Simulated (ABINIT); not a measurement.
# HgS (Cinnabar): a self-consistent loop beyond G0W0, cycle by cycle

Aim: iterate the self-energy on HgS (Cinnabar) and follow the gap from cycle to cycle.

Calculated with ABINIT 10.8.3; PBE and many-body steps on it, plane waves.

## 1. The structure

The structure is trigonal, space group P3_221 (No. 154). The conventional cell has a = 4.145 Å, b = 4.145 Å, c = 9.496 Å, α = 90.00°, β = 90.00°, γ = 120.00°. Hg has 2 S at 2.37 Å nearest. Nearest to S lie 2 Hg at 2.37 Å. Farther neighbours and most contacts between anions are not listed.

Coordinates:

```cif
data_structure
_symmetry_space_group_name_H-M 'P3_221'
_symmetry_Int_Tables_number 154
_cell_length_a 4.1450
_cell_length_b 4.1450
_cell_length_c 9.4960
_cell_angle_alpha 90.000
_cell_angle_beta 90.000
_cell_angle_gamma 120.000
_cell_volume 141.29
loop_
_atom_site_label
_atom_site_type_symbol
_atom_site_symmetry_multiplicity
_atom_site_Wyckoff_symbol
_atom_site_fract_x
_atom_site_fract_y
_atom_site_fract_z
_atom_site_occupancy
Hg1 Hg 3 a 0.71980 0.00000 0.66667 1
S1 S 3 b 0.48890 0.00000 0.16667 1
```

The cell and positions come from the Crystallography Open Database and are kept as given unless a step says otherwise. Spin-orbit coupling is left out unless a step names it.

## 2. Empty states on the mesh, 3×3×2 mesh, 311 bands

This step: ABINIT 10.8.3; DFT, PBE, plane waves, norm-conserving pseudopotentials.

The sums over transitions need many empty states on a uniform mesh; this step solves for them.

Contents of run.abi:

```
acell 3*1.0 Angstrom
rprim 
  4.145000000008 -0.000000000002 0.000000000000
  -2.072500000002 3.589675298694 0.000000000000
  0.000000000000 0.000000000000 9.496000000000
ntypat 2
znucl 80 16
natom 6
typat 1 1 1 2 2 2
xred 
  0.719800000000 0.000000000000 0.666666666667
  0.000000000000 0.719800000000 0.333333333333
  0.280200000000 0.280200000000 0.000000000000
  0.488900000000 0.000000000000 0.166666666667
  0.000000000000 0.488900000000 0.833333333333
  0.511100000000 0.511100000000 0.500000000000
pp_dirpath "pseudos"
pseudos "Hg.upf, S.upf"
ecut 29
ngkpt 3 3 2
nshiftk 1
shiftk 0 0 0
kptopt 1
chksymbreak 0
irdden 1
istwfk *1
nband 311
prtvol 0
optdriver 6
gwr_task "HDIAGO"
paral_kgb 0
occopt 1
indata_prefix "in"
outdata_prefix "out"
tmpdata_prefix "tmp"
```

The run is started by

```sh
> OMP_NUM_THREADS=1 mpirun -n 16 abinit run.abi > log
```

Log:

```text
.Version 10.8.3 of ABINIT. v10.8.2 released Aug 2026.

 Symmetries : space group P3_2 2 1 (#154); Bravais hP (primitive hexag.)
[... echo of the input left out ...]
== DATASET  1 ==================================================================
-   mpi_nproc: 16, omp_nthreads: 1 (-1 if OMP is not activated)

--- !DatasetInfo
iteration_state: {dtset: 1, }
dimensions: {natom: 6, nkpt: 6, mband: 311, nsppol: 1, nspinor: 1, nspden: 1, mpw: 7195, }
cutoff_energies: {ecut:  29.0, pawecutdg:  -1.0, }
[...]
Direct band gap semiconductor
 Fundamental gap:     1.441 (eV)
   VBM:     5.528 (eV) at k: [ 0.0000E+00,  0.0000E+00,  0.0000E+00]
   CBM:     6.969 (eV) at k: [ 0.0000E+00,  0.0000E+00,  0.0000E+00]
 Direct gap:         1.441 (eV) at k: [ 0.0000E+00,  0.0000E+00,  0.0000E+00]

== END DATASET(S) ==============================================================
================================================================================

 -outvars: echo values of variables after computation  --------
           etotal      0.0000000000E+00
            nband         311
             nkpt           6
          spgroup         154
 [... the other variables as echoed above ...]

 Calculation completed.
```

Elapsed: 4.5 min, on 16 MPI ranks of Arm Neoverse N1, shared host; peak memory 31 GiB; 68 min of CPU time.

This step gave:

```yaml
gap: 1.441 eV
k_of_the_valence_top: 0, 0, 0
k_of_the_conduction_bottom: 0, 0, 0
least_direct_gap: 1.441 eV
k_points_computed: 6
lowest_point_of_the_top_converged_band_above_the_valence_top: 78.8439 eV
```

On this mesh the gap is 1.441 eV.

The density comes from a self-consistent run that is not shown.

## 3. Screening, 3×3×2 mesh, 303 bands, screening to 130.6 eV

The RPA dielectric matrix is built and inverted for each q.

This step: RPA screening on PBE, plane waves, norm-conserving pseudopotentials.

Edit run.abi of step 2 so:

```diff
@@ -24,10 +24,11 @@
 chksymbreak 0
-irdden 1
 istwfk *1
-nband 311
-prtvol 0
-optdriver 6
-gwr_task "HDIAGO"
-paral_kgb 0
 occopt 1
+irdwfk 1
+optdriver 3
+nband 303
+ecuteps 4.8
+inclvkb 2
+awtr 1
+symchi 1
 indata_prefix "in"
```

Log:

```text
.Version 10.8.3 of ABINIT. v10.8.2 released Aug 2026.

 Symmetries : space group P3_2 2 1 (#154); Bravais hP (primitive hexag.)
[... echo of the input left out ...]
== DATASET  1 ==================================================================
-   mpi_nproc: 16, omp_nthreads: 1 (-1 if OMP is not activated)

--- !DatasetInfo
iteration_state: {dtset: 1, }
dimensions: {natom: 6, nkpt: 6, mband: 303, nsppol: 1, nspinor: 1, nspden: 1, mpw: 7195, }
cutoff_energies: {ecut:  29.0, pawecutdg:  -1.0, }
electrons: {nelect:   7.80000000E+01, charge:   0.00000000E+00, occopt:   1.00000000E+00, tsmear:   1.00000000E-02, }

 SCREENING: Calculation of the susceptibility and dielectric matrices

 Based on a program developped by R.W. Godby, V. Olevano, G. Onida, and L. Reining.
 Incorporated in ABINIT by V. Olevano, G.-M. Rignanese, and M. Torrent.
.Using double precision arithmetic ; gwpc =  8

[... cell and pseudopotentials left out ...]
--------------------------------------------------------------------------------

 ==== K-mesh for the wavefunctions ====
 Number of points in the irreducible wedge :     6
[... list of points left out ...]
 Together with  6 symmetry operations and time-reversal symmetry
 yields    18 points in the full Brillouin Zone.

 ==== Q-mesh for the screening function ====
 Number of points in the irreducible wedge :     6
[... list of points left out ...]
 Together with  6 symmetry operations and time-reversal symmetry
 yields    18 points in the full Brillouin Zone.

 setmesh: FFT mesh size selected  =    27x   27x   72
          total number of points  =        52488

 vcoul_init : cutoff-mode = AUXILIARY_FUNCTION
 q-points for optical limit:   1
     1)      0.000010    0.000020    0.000030

- screening: taking advantage of time-reversal symmetry
- Maximum band index for partially occupied states nbvw = 39
- Remaining bands to be divided among processors   nbcw = 264
- Number of bands treated by each node ~16

 Number of electrons calculated from density =   78.0000; Expected =   78.0000
 average of density, n =  0.081805
 r_s =    1.4290
 omega_plasma =   27.5895 [eV]

 calculating chi0 at frequencies [eV] :
  1    0.000000E+00    0.000000E+00
  2    0.000000E+00    2.758954E+01

--------------------------------------------------------------------------------
  q-point number  1        q = ( 0.000000, 0.000000, 0.000000) [r.l.u.]
--------------------------------------------------------------------------------
[... chi0 elements left out ...]
 For q-point:  0.000010 0.000020 0.000030
  dielectric constant =   8.5266
  dielectric constant without local fields =   9.9089

  Average fulfillment of the sum rule on Im[epsilon] for q-point    1 :     80.50  [%]
[... wings left out ...]
  q-point number  2        q = ( 0.333333, 0.000000, 0.000000) [r.l.u.]
--------------------------------------------------------------------------------
[... chi0 elements left out ...]
  Average fulfillment of the sum rule on Im[epsilon] for q-point    2 :     81.67  [%]

 [... 4 further q-points ...]
```

Elapsed: 4.6 min, on 16 MPI ranks; peak memory 7.3 GiB; 71 min of CPU time.

This step gave:

```yaml
eps_infinity_with_local_fields_on_this_mesh_along_the_program_s_q_direction: 8.527
the_same_without_local_fields: 9.909
plasma_frequency: 27.59 eV
plane_waves_in_the_screening_matrix: 473
```

Local fields lower ε∞ by 14 %. On a Γ-centred mesh this coarse the value itself is usually too large, while a short band sum pulls it down.

## 4. G0W0

The self-energy is evaluated for the states that the input lists, and the levels follow from it, in one-shot runs by the linearised quasiparticle equation.

This step: G0W0 on PBE, plane waves, norm-conserving pseudopotentials.

Edit run.abi of step 3 so:

```diff
@@ -27,8 +27,15 @@
 irdwfk 1
-optdriver 3
+optdriver 4
 nband 303
+gwcalctyp 0
+ecutsigx 29
+symsigma 1
+nkptgw 1
+kptgw 
+  0.0000000000 0.0000000000 0.0000000000
+bdgw 
+  38 42
 ecuteps 4.8
-inclvkb 2
-awtr 1
-symchi 1
+irdscr 1
+ppmodel 1
 indata_prefix "in"
```

Log:

```text
.Version 10.8.3 of ABINIT. v10.8.2 released Aug 2026.

 Symmetries : space group P3_2 2 1 (#154); Bravais hP (primitive hexag.)
[... echo of the input left out ...]
== DATASET  1 ==================================================================
-   mpi_nproc: 16, omp_nthreads: 1 (-1 if OMP is not activated)

--- !DatasetInfo
iteration_state: {dtset: 1, }
dimensions: {natom: 6, nkpt: 6, mband: 303, nsppol: 1, nspinor: 1, nspden: 1, mpw: 7195, }
cutoff_energies: {ecut:  29.0, pawecutdg:  -1.0, }
electrons: {nelect:   7.80000000E+01, charge:   0.00000000E+00, occopt:   1.00000000E+00, tsmear:   1.00000000E-02, }

 SIGMA: Calculation of the GW corrections

 Based on a program developped by R.W. Godby, V. Olevano, G. Onida, and L. Reining.
 Incorporated in ABINIT by V. Olevano, G.-M. Rignanese, and M. Torrent.
.Using double precision arithmetic ; gwpc =  8

[... cell and pseudopotentials left out ...]
--------------------------------------------------------------------------------

 ==== K-mesh for the wavefunctions ====
 Number of points in the irreducible wedge :     6
[... list of points left out ...]
 Together with  6 symmetry operations and time-reversal symmetry
 yields    18 points in the full Brillouin Zone.

 ==== Q-mesh for screening function ====
 Number of points in the irreducible wedge :     6
[... list of points left out ...]
 Together with  6 symmetry operations and time-reversal symmetry
 yields    18 points in the full Brillouin Zone.

 vcoul_init : cutoff-mode = AUXILIARY_FUNCTION
 q-points for optical limit:   1
     1)      0.000010    0.000020    0.000030
 setmesh: FFT mesh size selected  =    36x   36x   90
          total number of points  =       116640

 Number of electrons calculated from density =   78.0000; Expected =   78.0000
 average of density, n =  0.081805
 r_s =    1.4290
 omega_plasma =   27.5895 [eV]

 === KS Band Gaps ===
  >>>> For spin  1
   Minimum direct gap =   1.4408 [eV], located at k-point      :   0.0000  0.0000  0.0000
   Fundamental gap    =   1.4408 [eV], Top of valence bands at :   0.0000  0.0000  0.0000
                                       Bottom of conduction at :   0.0000  0.0000  0.0000
 SIGMA fundamental parameters:
 PLASMON POLE MODEL  1
 number of plane-waves for SigmaX                 7195
 number of plane-waves for SigmaC and W            473
 number of plane-waves for wavefunctions          7195
 number of bands                                   303
 number of independent spin polarizations            1
 number of spinorial components                      1
 number of k-points in IBZ                           6
 number of q-points in IBZ                           6
 number of symmetry operations                       6
 number of k-points in BZ                           18
 number of q-points in BZ                           18
 number of frequencies for dSigma/dE                 9
 frequency step for dSigma/dE [eV]                0.25
 number of omega for Sigma on real axis              0
 max omega for Sigma on real axis  [eV]           0.00
 zcut for avoiding poles [eV]                     0.10

 EPSILON^-1 parameters (SCR file):
 dimension of the eps^-1 matrix on file            473
 dimension of the eps^-1 matrix used               473
 number of plane-waves for wavefunctions          7195
 number of bands                                   303
 number of q-points in IBZ                           6
 number of frequencies                               2
 number of real frequencies                          1
 number of imag frequencies                          1

 matrix elements of self-energy operator (all in [eV])

 Perturbative Calculation

--- !SelfEnergy_ee
iteration_state: {dtset: 1, }
kpoint     : [   0.000,    0.000,    0.000, ]
spin       : 1
KS_gap     :    1.441
QP_gap     :    2.304
Delta_QP_KS:    0.864
data: !SigmaeeData |
     Band     E0 <VxcDFT>   SigX SigC(E0)      Z dSigC/dE  Sig(E)    E-E0       E
       38   5.528 -14.925 -17.528   2.096   0.789  -0.268 -15.325  -0.400   5.128
       39   5.528 -14.925 -17.528   2.096   0.789  -0.268 -15.325  -0.400   5.128
       40   6.969 -14.971 -11.802  -2.593   0.805  -0.242 -14.507   0.464   7.433
       41   8.914 -11.785  -7.668  -3.662   0.818  -0.223 -11.413   0.372   9.286
       42   8.914 -11.785  -7.668  -3.662   0.818  -0.223 -11.413   0.372   9.286

== END DATASET(S) ==============================================================
================================================================================

 -outvars: echo values of variables after computation  --------
           etotal      0.0000000000E+00
            nband         303
             nkpt           6
          spgroup         154
 [... the other variables as echoed above ...]

 Calculation completed.
```

It took 20 s on 16 MPI ranks; peak memory 4.3 GiB.

This step gave:

| Quantity | Value |
| --- | --- |
| G0W0 gap on the points computed | 2.305 eV |
| starting gap on the mesh | 1.441 eV |
| k of the valence top | 0, 0, 0 |
| k of the conduction bottom | 0, 0, 0 |
| Z at the valence top | 0.789 |
| Z at the conduction bottom | 0.805 |
| least direct G0W0 gap on the computed points | 2.305 eV |

The gap on the mesh goes from 1.44 eV to 2.30 eV, a correction of +0.86 eV.

## 5. evGW0, cycle 1

This step: evGW0 on PBE, plane waves, norm-conserving pseudopotentials.

Edit run.abi of step 4 so:

```diff
@@ -29,10 +29,20 @@
 nband 303
-gwcalctyp 0
+gwcalctyp 10
 ecutsigx 29
 symsigma 1
-nkptgw 1
+nkptgw 6
 kptgw 
   0.0000000000 0.0000000000 0.0000000000
+  0.3333333333 0.0000000000 0.0000000000
+  0.3333333333 0.3333333333 0.0000000000
+  0.0000000000 0.0000000000 0.5000000000
+  0.3333333333 0.0000000000 0.5000000000
+  0.3333333333 0.3333333333 0.5000000000
 bdgw 
-  38 42
+  16 51
+  16 51
+  16 51
+  16 51
+  16 51
+  16 51
 ecuteps 4.8
```

Log:

```text
.Version 10.8.3 of ABINIT. v10.8.2 released Aug 2026.

 Symmetries : space group P3_2 2 1 (#154); Bravais hP (primitive hexag.)
[... echo of the input left out ...]
== DATASET  1 ==================================================================
-   mpi_nproc: 16, omp_nthreads: 1 (-1 if OMP is not activated)

--- !DatasetInfo
iteration_state: {dtset: 1, }
dimensions: {natom: 6, nkpt: 6, mband: 303, nsppol: 1, nspinor: 1, nspden: 1, mpw: 7195, }
cutoff_energies: {ecut:  29.0, pawecutdg:  -1.0, }
electrons: {nelect:   7.80000000E+01, charge:   0.00000000E+00, occopt:   1.00000000E+00, tsmear:   1.00000000E-02, }

 SIGMA: Calculation of the GW corrections

 Based on a program developped by R.W. Godby, V. Olevano, G. Onida, and L. Reining.
 Incorporated in ABINIT by V. Olevano, G.-M. Rignanese, and M. Torrent.
.Using double precision arithmetic ; gwpc =  8

[... cell and pseudopotentials left out ...]
--------------------------------------------------------------------------------

 ==== K-mesh for the wavefunctions ====
 Number of points in the irreducible wedge :     6
[... list of points left out ...]
 Together with  6 symmetry operations and time-reversal symmetry
 yields    18 points in the full Brillouin Zone.

 ==== Q-mesh for screening function ====
 Number of points in the irreducible wedge :     6
[... list of points left out ...]
 Together with  6 symmetry operations and time-reversal symmetry
 yields    18 points in the full Brillouin Zone.

 vcoul_init : cutoff-mode = AUXILIARY_FUNCTION
 q-points for optical limit:   1
     1)      0.000010    0.000020    0.000030
 setmesh: FFT mesh size selected  =    36x   36x   90
          total number of points  =       116640

 Number of electrons calculated from density =   78.0000; Expected =   78.0000
[...]
KS_gap     :    2.728
QP_gap     :    3.651
Delta_QP_KS:    0.924
data: !SigmaeeData |
     Band     E_DFT   <VxcDFT>   E(N-1)  <Hhartree>   SigX  SigC[E(N-1)]    Z     dSigC/dE  Sig[E(N)]  DeltaE  E(N)_pert E(N)_diago
[...]
--- !SelfEnergy_ee
iteration_state: {dtset: 1, }
kpoint     : [   0.333,    0.333,    0.500, ]
spin       : 1
KS_gap     :    3.319
QP_gap     :    4.212
Delta_QP_KS:    0.892
data: !SigmaeeData |
     Band     E_DFT   <VxcDFT>   E(N-1)  <Hhartree>   SigX  SigC[E(N-1)]    Z     dSigC/dE  Sig[E(N)]  DeltaE  E(N)_pert E(N)_diago
[...]
50    15.013   -10.447    15.013    25.459    -5.065    -4.883     0.806    -0.241   -10.045     0.402    15.415    15.512
       51    15.013   -10.447    15.013    25.459    -5.065    -4.883     0.806    -0.241   -10.045     0.402    15.415    15.512

 New Fermi energy :        2.309001E-01 Ha ,    6.283111E+00 eV

 === QP Band Gaps ===
  >>>> For spin  1
   Minimum direct gap =   2.5233 [eV], located at k-point      :   0.0000  0.0000  0.0000
   Fundamental gap    =   2.5233 [eV], Top of valence bands at :   0.0000  0.0000  0.0000
                                       Bottom of conduction at :   0.0000  0.0000  0.0000

 writing QP data on file : out_QPS

 Convergence of QP corrections
 >>>>> For spin  1 <<<<<
.  kptgw no:  1; Maximum DeltaE = (   0.000   0.000) for band index: 10
.  kptgw no:  2; Maximum DeltaE = (   0.456  -0.000) for band index: 11
.  kptgw no:  3; Maximum DeltaE = (   0.449   0.000) for band index: 11
.  kptgw no:  4; Maximum DeltaE = (  -0.677  -0.000) for band index: 28
.  kptgw no:  5; Maximum DeltaE = (   0.500   0.000) for band index: 10
.  kptgw no:  6; Maximum DeltaE = (   0.527   0.000) for band index: 11

== END DATASET(S) ==============================================================
================================================================================

 -outvars: echo values of variables after computation  --------
           etotal      0.0000000000E+00
            nband         303
             nkpt           6
          spgroup         154
 [... the other variables as echoed above ...]

 Calculation completed.
```

Run time: 14 min. Hardware: 16 MPI ranks; peak memory 11 GiB.

This step gave:

```
quasiparticle gap on the mesh                         : 2.524 eV
gap of the density functional on the mesh             : 1.441 eV
k of the valence top                                  : 0, 0, 0
k of the conduction bottom                            : 0, 0, 0
Z at the valence top                                  : 0.789
Z at the conduction bottom                            : 0.805
least direct quasiparticle gap on the computed points : 2.524 eV
```

Against G0W0 in ABINIT (3×3×2 mesh, 303 bands, screening to 130.6 eV, Godby-Needs plasmon pole), the gap moves by +0.219 eV. This first cycle still uses the starting levels; it takes the full correction, at all points of the mesh, and its linearised value is 2.305 eV.

## 6. evGW0, cycle 2

The corrected levels of the last cycle go back in.

Edit run.abi of step 5 so:

```diff
@@ -50,2 +50,3 @@
 ppmodel 1
+irdqps 1
 indata_prefix "in"
```

Log:

```text
.Version 10.8.3 of ABINIT. v10.8.2 released Aug 2026.

 Symmetries : space group P3_2 2 1 (#154); Bravais hP (primitive hexag.)
[... echo of the input left out ...]
== DATASET  1 ==================================================================
-   mpi_nproc: 16, omp_nthreads: 1 (-1 if OMP is not activated)

--- !DatasetInfo
iteration_state: {dtset: 1, }
dimensions: {natom: 6, nkpt: 6, mband: 303, nsppol: 1, nspinor: 1, nspden: 1, mpw: 7195, }
cutoff_energies: {ecut:  29.0, pawecutdg:  -1.0, }
[...]
.  kptgw no:  4; Maximum DeltaE = (   0.026   0.000) for band index: 28
.  kptgw no:  5; Maximum DeltaE = (   0.009  -0.002) for band index: 25
.  kptgw no:  6; Maximum DeltaE = (  -0.068   0.000) for band index:  5

== END DATASET(S) ==============================================================
================================================================================

 -outvars: echo values of variables after computation  --------
           etotal      0.0000000000E+00
            nband         303
             nkpt           6
          spgroup         154
 [... the other variables as echoed above ...]

 Calculation completed.
```

Run time: 13 min. Hardware: 16 MPI ranks; peak memory 11 GiB; 3.3 h of CPU time.

This step gave:

```
quasiparticle gap on the mesh                         : 2.382 eV
gap of the density functional on the mesh             : 1.441 eV
k of the valence top                                  : 0, 0, 0
k of the conduction bottom                            : 0, 0, 0
least direct quasiparticle gap on the computed points : 2.382 eV
```

Against the cycle before, the gap moves by −0.142 eV.

(Continued in part 2 of 3.)

[Paths, hosts, dates, memory and timing lines, banners, echoed tables and standing remarks are left out of the program output.]

[Logs are printed without paths, hosts, clocks, repeated set-up lines and the standing remarks that a program may print on its own settings, such as how far it seeks lower states.]

[Runs of the session that timed out or met a known fault of the program may be left out.]

[Hosts, paths, dates, database ids (printed as entryN), source tags and the programs' standing remarks are cut or masked in the printed files.]

[G0W0 gaps are taken among the corrected bands and points alone; a level outside them can change the order at an edge.]

[Where the unnamed code stands beside ABINIT at settings called matched, ABINIT's density can come from a denser mesh and the files from another edition; pairs whose starting gaps differed by over 0.03 eV were left out, so agreement reads better than it is.]
